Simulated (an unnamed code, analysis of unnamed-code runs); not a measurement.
## C_N in AlN (P6_3mc): charge-transition levels and formation energies

Wanted: the transition levels of a substitutional impurity in AlN (P6_3mc), from a cell of 96 host atoms with 1 N taken out and 1 C put in.

Main program and level: unnamed code; place-levels on r2SCAN runs: charge-transition levels and formation energies with image-charge correction and potential alignment at the atomic sites.

**1. The structure**

The cell holds 96 atoms: 48 Al, 47 N and 1 C. Its edges and angles: a = 10.762 Å, b = 10.762 Å, c = 9.957 Å, α = 90.0°, β = 90.0°, γ = 120.0°. It derives from AlN (space group P6_3mc). Nearest the centre at fractional (0.500, 0.667, 0.439): C82 at 0.00 Å, Al30 at 1.89 Å, Al77 at 1.89 Å, Al76 at 1.89 Å, Al73 at 1.90 Å, N33 at 3.07 Å, N45 at 3.07 Å, N80 at 3.07 Å.

Known beforehand: the electronic dielectric constant, (4.50, 4.50, 4.73), and the static one, (8.21, 8.21, 9.77), from a response run on this crystal (DFPT, PBEsol) at that run's own cell.

The cell's shortest repeat is 10.0 Å.

**2. What was run first**

Levels follow from differences of total energies between charge states, each relaxed by itself.

Each atom starts 0.05 Å or so off its site in a random direction: a symmetric start keeps its symmetry, and would miss off-centre moves and Jahn–Teller distortions. Forces are taken at the zone centre alone. The cell holds 1 electron more than the neutral one, with a uniform background that keeps it neutral on the whole.

One of the inputs; charge, spin and start change from state to state.

File qm1.relax_smeared/input.yaml:

```yaml
crystal:
  lattice:
    - [4.66011046, 2.69051603, 0.0]
    - [-4.66011046, 2.69051603, 0.0]
    - [0.0, 0.0, 4.97845463]
  atoms:
    - { symbol: Al, position: [0.0, 0.33333333, 0.49718242] }
    - { symbol: Al, position: [0.33333333, 0.0, 0.49718242] }
    - { symbol: Al, position: [0.66666667, 0.66666667, 0.49718242] }
    - { symbol: Al, position: [0.0, 0.66666667, 0.99718242] }
    - { symbol: Al, position: [0.33333333, 0.33333333, 0.99718242] }
    - { symbol: Al, position: [0.66666667, 0.0, 0.99718242] }
    - { symbol: "N", position: [0.0, 0.66666667, 0.37881758] }
    - { symbol: "N", position: [0.33333333, 0.33333333, 0.37881758] }
    - { symbol: "N", position: [0.66666667, 0.0, 0.37881758] }
    - { symbol: "N", position: [0.0, 0.33333333, 0.87881758] }
    - { symbol: "N", position: [0.33333333, 0.0, 0.87881758] }
    - { symbol: "N", position: [0.66666667, 0.66666667, 0.87881758] }
  supercell: [2, 2, 2]
  defects: [{ substitution: { at: 81, symbol: C } }]
total_charge: -1
basis:
  ecutwfc: 500
  xc_grid: 2
hamiltonian:
  xc: r2scan
kpoints:
  mp_grid: { grid: [1, 1, 1] }
scf:
  occupations: { method: fermi_dirac, width: 0.01 }
  max_iter: 100
output:
  forces: true
  charged_corrections: { epsilon: [4.5, 4.5, 4.73], static_epsilon: [8.21, 8.21, 9.77] }
relax:
  f_tol: 0.01
  max_steps: 80
  random_displacement: { amplitude: 0.05, seed: 8 }
checkpoint:
  write: "../qm1.relax_smeared.run"
  compress: false
  write_wavefunctions: true
  write_every: 100000
```

The run is started by

```bash
$ dft run input.yaml --threads 4 --pin off --max-ram 7536MiB --backend cpu --events-out ev --progress --plain --runs-dir out
```

The run of this state that the levels use, under r2SCAN:

File qm1.point/input.yaml:

```yaml
crystal:
  checkpoint: "../qm1.relax_smeared.run"
  host: checkpoint
total_charge: -1
basis:
  ecutwfc: 500
  xc_grid: 2
hamiltonian:
  xc: r2scan
kpoints:
  mp_grid: { grid: [1, 1, 1] }
scf:
  occupations: { method: fermi_dirac, width: 0.01 }
  max_iter: 100
output:
  forces: true
  eigenvalues: true
  charged_corrections:
    epsilon: [4.5, 4.5, 4.73]
    static_epsilon: [8.21, 8.21, 9.77]
    defect_position: [0.5, 0.666667, 0.4395]
  eigenstates: { localisation: true }
  populations: true
  band_densities: [{ bands: [v1, v1] }, { bands: [c1, c1] }]
  write_density: true
  write_potential: true
  volumetric_format: npy
checkpoint:
  read: "../qm1.relax_smeared.run"
  write: "../qm1.point.run"
  compress: false
  write_wavefunctions: false
  write_every: 100000
```

Relaxations under r2SCAN at the zone centre alone; times on 4 threads of Intel Xeon Platinum 8259CL at 2.50GHz (Skylake/Cascade Lake), shared host:

```
charge  moment (μB)  occupations    outcome  steps  largest displacement against the far atoms (Å)     time
     0            1  fermi-dirac  converged     16                                            0.08  8.5 min
    −1            0  fermi-dirac  converged      6                                            0.08     78 s
```

Single points under r2SCAN at the zone centre alone; times on 4 threads of Intel Xeon Platinum 8259CL at 2.50GHz (Skylake/Cascade Lake), shared host:

```
charge  moment (μB)  occupations    outcome  time
     0            1  fermi-dirac  converged  42 s
    −1            0  fermi-dirac  converged  22 s
```

Distances (Å) from C82 to the nearest atoms after relaxation with r2SCAN:

```
charge  moment (μB)       1.       2.       3.       4.       5.      6.
    −1            0  Al 1.89  Al 1.89  Al 1.89  Al 1.91  Al 2.98  N 3.09
     0            1  Al 1.92  Al 1.94  Al 1.94  Al 2.02  Al 2.98  N 3.02
```

**3. place-levels, r2SCAN**

A charged cell interacts with its images and the background, and its potential has another zero than the host's. place-levels removes the first by a point-charge model, screened by the static dielectric constant since the ions have relaxed around the charge, and the second by comparing potentials at atoms far from the defect.

The host is a run of the defect-free crystal in the same cutoffs, grids and k-points, so that basis and sampling errors cancel in part in the differences. Its band edges come from a run of the primitive cell that searches the zone for them. The host is run in a cell of 24 atoms on a matching mesh. Chemical potentials are energies per atom of N (N2 molecule) and C (diamond), run with the same functional and cutoff. Carbon is taken as diamond, which semilocal functionals can put about 0.1 eV an atom over graphite.

File levels.point.yaml:

```yaml
host:
  run: host.point.run
  levels_from: { run: edges.point.run }
states: [q0_M1.point.run, qm1.point.run]
geometry_from:
  q0_M1.point.run: q0_M1.relax_smeared.run
  qm1.point.run: qm1.relax_smeared.run
  host.point.run: host.relax.run
chemical_potentials:
  "N":
    energy: -384.812052
    dataset: "<sha256 of the dataset>"
  C:
    energy: -251.555749
    dataset: <sha256 of the dataset>
epsilon: [4.5, 4.5, 4.73]
static_epsilon: [8.21, 8.21, 9.77]
vertical:
  - { from: qm1.point.run, to: qm1.point_neutral.run }
```

The run is started by

```bash
$ dft place-levels levels.point.yaml -- --threads 4 --pin off --max-ram 7536MiB
```

Numbers of over 12 decimals in the logs are rounded to 6 here.

Output:

```text
[... repeated set-up lines and file paths are left out, and long positions are rounded to six places ...]
(0/-1) 1.230 eV above the valence edge, 3.650 eV under the conduction edge
formation energy of charge 0: +4.998 eV with the Fermi level at the valence edge
formation energy of charge -1: +6.227 eV with the Fermi level at the valence edge
vertical -1 to 0: no energy, since no alignment is typed
  the change from vertical[0].from (qm1.point.run) to vertical[0].to (qm1.point_neutral.run): by its potential at epsilon [4.5, 4.5, 4.73] it stands at 0.500 0.667 0.450, with an rms radius of about 2.5 Å (0.9 0.9 2.1 Å across the planes of the cell's [...]
  edges by r2scan of host.levels_from (edges.point.run), its mesh sampled to repeats of 29.87 Å (the valence edge -0.005 eV and the conduction edge -0.003 eV from those of the host's own run), gap 4.880 eV; the host is sampled to repeats of 9.96 Å
  the defect's cells are sampled to repeats of 9.96 Å, like sampling
  charge 0: +0.000 eV for its dipole among its images, +0.000 omitted
  charge -1: -44420.4889 eV with its correction of +0.238 eV, at epsilon [8.21, 8.21, 9.77], aligned at sites: -0.0014 eV, mean over 48 atomic sites at or beyond 4.98 Å from the host's site at [0.5000, 0.6667, 0.4394] by the defect at [0.5000, 0.6667, [...]
  of states[0] (q0_M1.point.run): its only k-point is the zone centre, where a defect's energies can be off by tenths of an eV or more: see "From the zone centre to a mesh" in the quickstart; stability_check_not_made
  of states[1] (qm1.point.run): it parts from the run at its places by a charge that spreads by about 2.1 Å along one vector (1.7 Å or more is wide), by its potential at epsilon [4.5, 4.5, 4.73], taken for that of held ions (one typed too small widens it), [...]
  of vertical[0].from (qm1.point.run): its only k-point is the zone centre, where a defect's energies can be off by tenths of an eV or more: see "From the zone centre to a mesh" in the quickstart; [...]
  of vertical[0].to (qm1.point_neutral.run): its only k-point is the zone centre, where a defect's energies can be off by tenths of an eV or more: see "From the zone centre to a mesh" in the quickstart; stability_check_not_made
```

Run time: 0.44 s. Hardware: 4 threads of Intel Xeon Platinum 8259CL at 2.50GHz (Skylake/Cascade Lake), shared host.

Levels between the charges placed, in eV above the valence top:

```
        gap (eV)  (0/−1)
r2SCAN      4.88    1.23
```

Corrections by state:

```
charge  moment (μB)  image terms and alignment (eV)  band filling (eV)                               ε used  over the lowest of its charge, as the program ranks them, band filling apart (eV)
     0          1.0                           0.000                  -                                    -                                                                              0.000
    −1          0.0                           0.238                  -  principal values (8.21, 8.21, 9.77)                                                                              0.000
```

The charged structures listed were also run neutral, and place-levels reads from each pair, by the potential or the spins, how wide the charge is by which they differ; that can be the carrier of either run.

```
charge  rms radius (Å)  spread where it is widest against the cell (Å)  wide from (Å)  reading
    −1             2.5                                            2.11           1.72     wide
```

The neutral runs of these pairs need not share the spin of the lowest neutral state, and very wide values only mean spread over the cell.

From the program's caveats on the states, each cut to its opening words:

- charge 0 (1 μB), −1: its only k-point is the zone centre, where a defect's energies can be off by tenths of an eV or more
- charge 0 (1 μB): flagged: stability check not made
- charge −1: it parts from the run at its places by a charge that spreads by about 2.1 Å along one vector (1.7 Å or more is wide), by its potential at epsilon [4.5, 4.5, [...]

The host's formation energy from the elements is -1.629 eV per atom; it sets how far the chemical potentials can move.

Limit set by the element alone; other compounds of these elements are not counted. Chemical potentials from the elements' reference states: Al 0.00 eV, N -3.26 eV, C 0.00 eV. Formation energy by charge state (Al-rich; gap 4.88 eV):

```
charge  at valence top (eV)  at conduction bottom (eV)  correction included (eV)
     0                 1.74                       1.74                      0.00
    −1                 2.97                      -1.91                      0.24
```

Fermi level (eV), lowest formation energy (eV) and a bar from the least value:
```
     0.00       1.74 ##############################
     0.44       1.74 ##############################
     0.89       1.74 ##############################
     1.33       1.64 #############################
     1.77       1.20 ##########################
     2.22       0.75 ######################
     2.66       0.31 ##################
     3.11      -0.14 ###############
     3.55      -0.58 ###########
     3.99      -1.02 #######
     4.44      -1.47 ####
     4.88      -1.91
```

Limit set by the element alone; other compounds of these elements are not counted. Chemical potentials from the elements' reference states: N 0.00 eV, Al -3.26 eV, C 0.00 eV. Formation energy by charge state (N-rich; gap 4.88 eV):

```
charge  at valence top (eV)  at conduction bottom (eV)  correction included (eV)
     0                 5.00                       5.00                      0.00
    −1                 6.23                       1.35                      0.24
```

(Fermi level (eV), lowest formation energy (eV)): (0.00, 5.00), (0.44, 5.00), (0.89, 5.00), (1.33, 4.90), (1.77, 4.45), (2.22, 4.01), (2.66, 3.56), (3.11, 3.12), (3.55, 2.68), (3.99, 2.23), (4.44, 1.79), (4.88, 1.35)

**4. What came out**

```json
{
 "gap of the host": "4.88 eV (r2SCAN)",
 "level (0/minus 1)": "1.23 eV above the valence top",
 "lowest of the charges placed, just above the valence top (0.02 eV)": "0",
 "lowest of the charges placed, just below the conduction bottom (0.02 eV)": "−1",
 "lowest formation energy at mid-gap of the charges run, Al-rich": "0.53 eV",
 "lowest formation energy at mid-gap of the charges run, N-rich": "3.79 eV"
}
```

Of the charges placed (−1 and 0), the lowest changes at 1.23 eV (0/−1) above the valence top, in a gap of 4.88 eV. Charges above 0 and below −1 were not placed, so these runs say nothing of levels that involve them. States placed: 0 at 1 μB; −1 at 0 μB. Other spin states or structures, where not listed, weren't placed. C is taken at its element; compounds, which aren't counted here, bound the chemical potentials and would shift these formation energies. Keep in mind: sampling at the zone centre alone can move energies of charged and open-shell states by tenths of an eV or more in cells of this size; r2SCAN makes the gap too small and tends to spread out bound carriers; where a gas molecule sets a chemical potential or the host's formation energy, its binding is uncorrected.

[Logs are printed without paths, hosts, clocks, repeated set-up lines and the standing remarks that a program may print on its own settings, such as how far it seeks lower states.]

[Hosts, paths, dates, database ids (printed as entryN), source tags and the programs' standing remarks are cut or masked in the printed files.]

[Where a table of states has a column of steps, it counts the stored structures, which are thinned; the runs took as many ionic steps or more.]

[A defect's name tells the site on which it was built; relaxed atoms can leave that site.]

[For some hosts the program warned that the k-mesh of the response run may be too coarse for force constants and the static dielectric constant; such warnings are not shown here.]
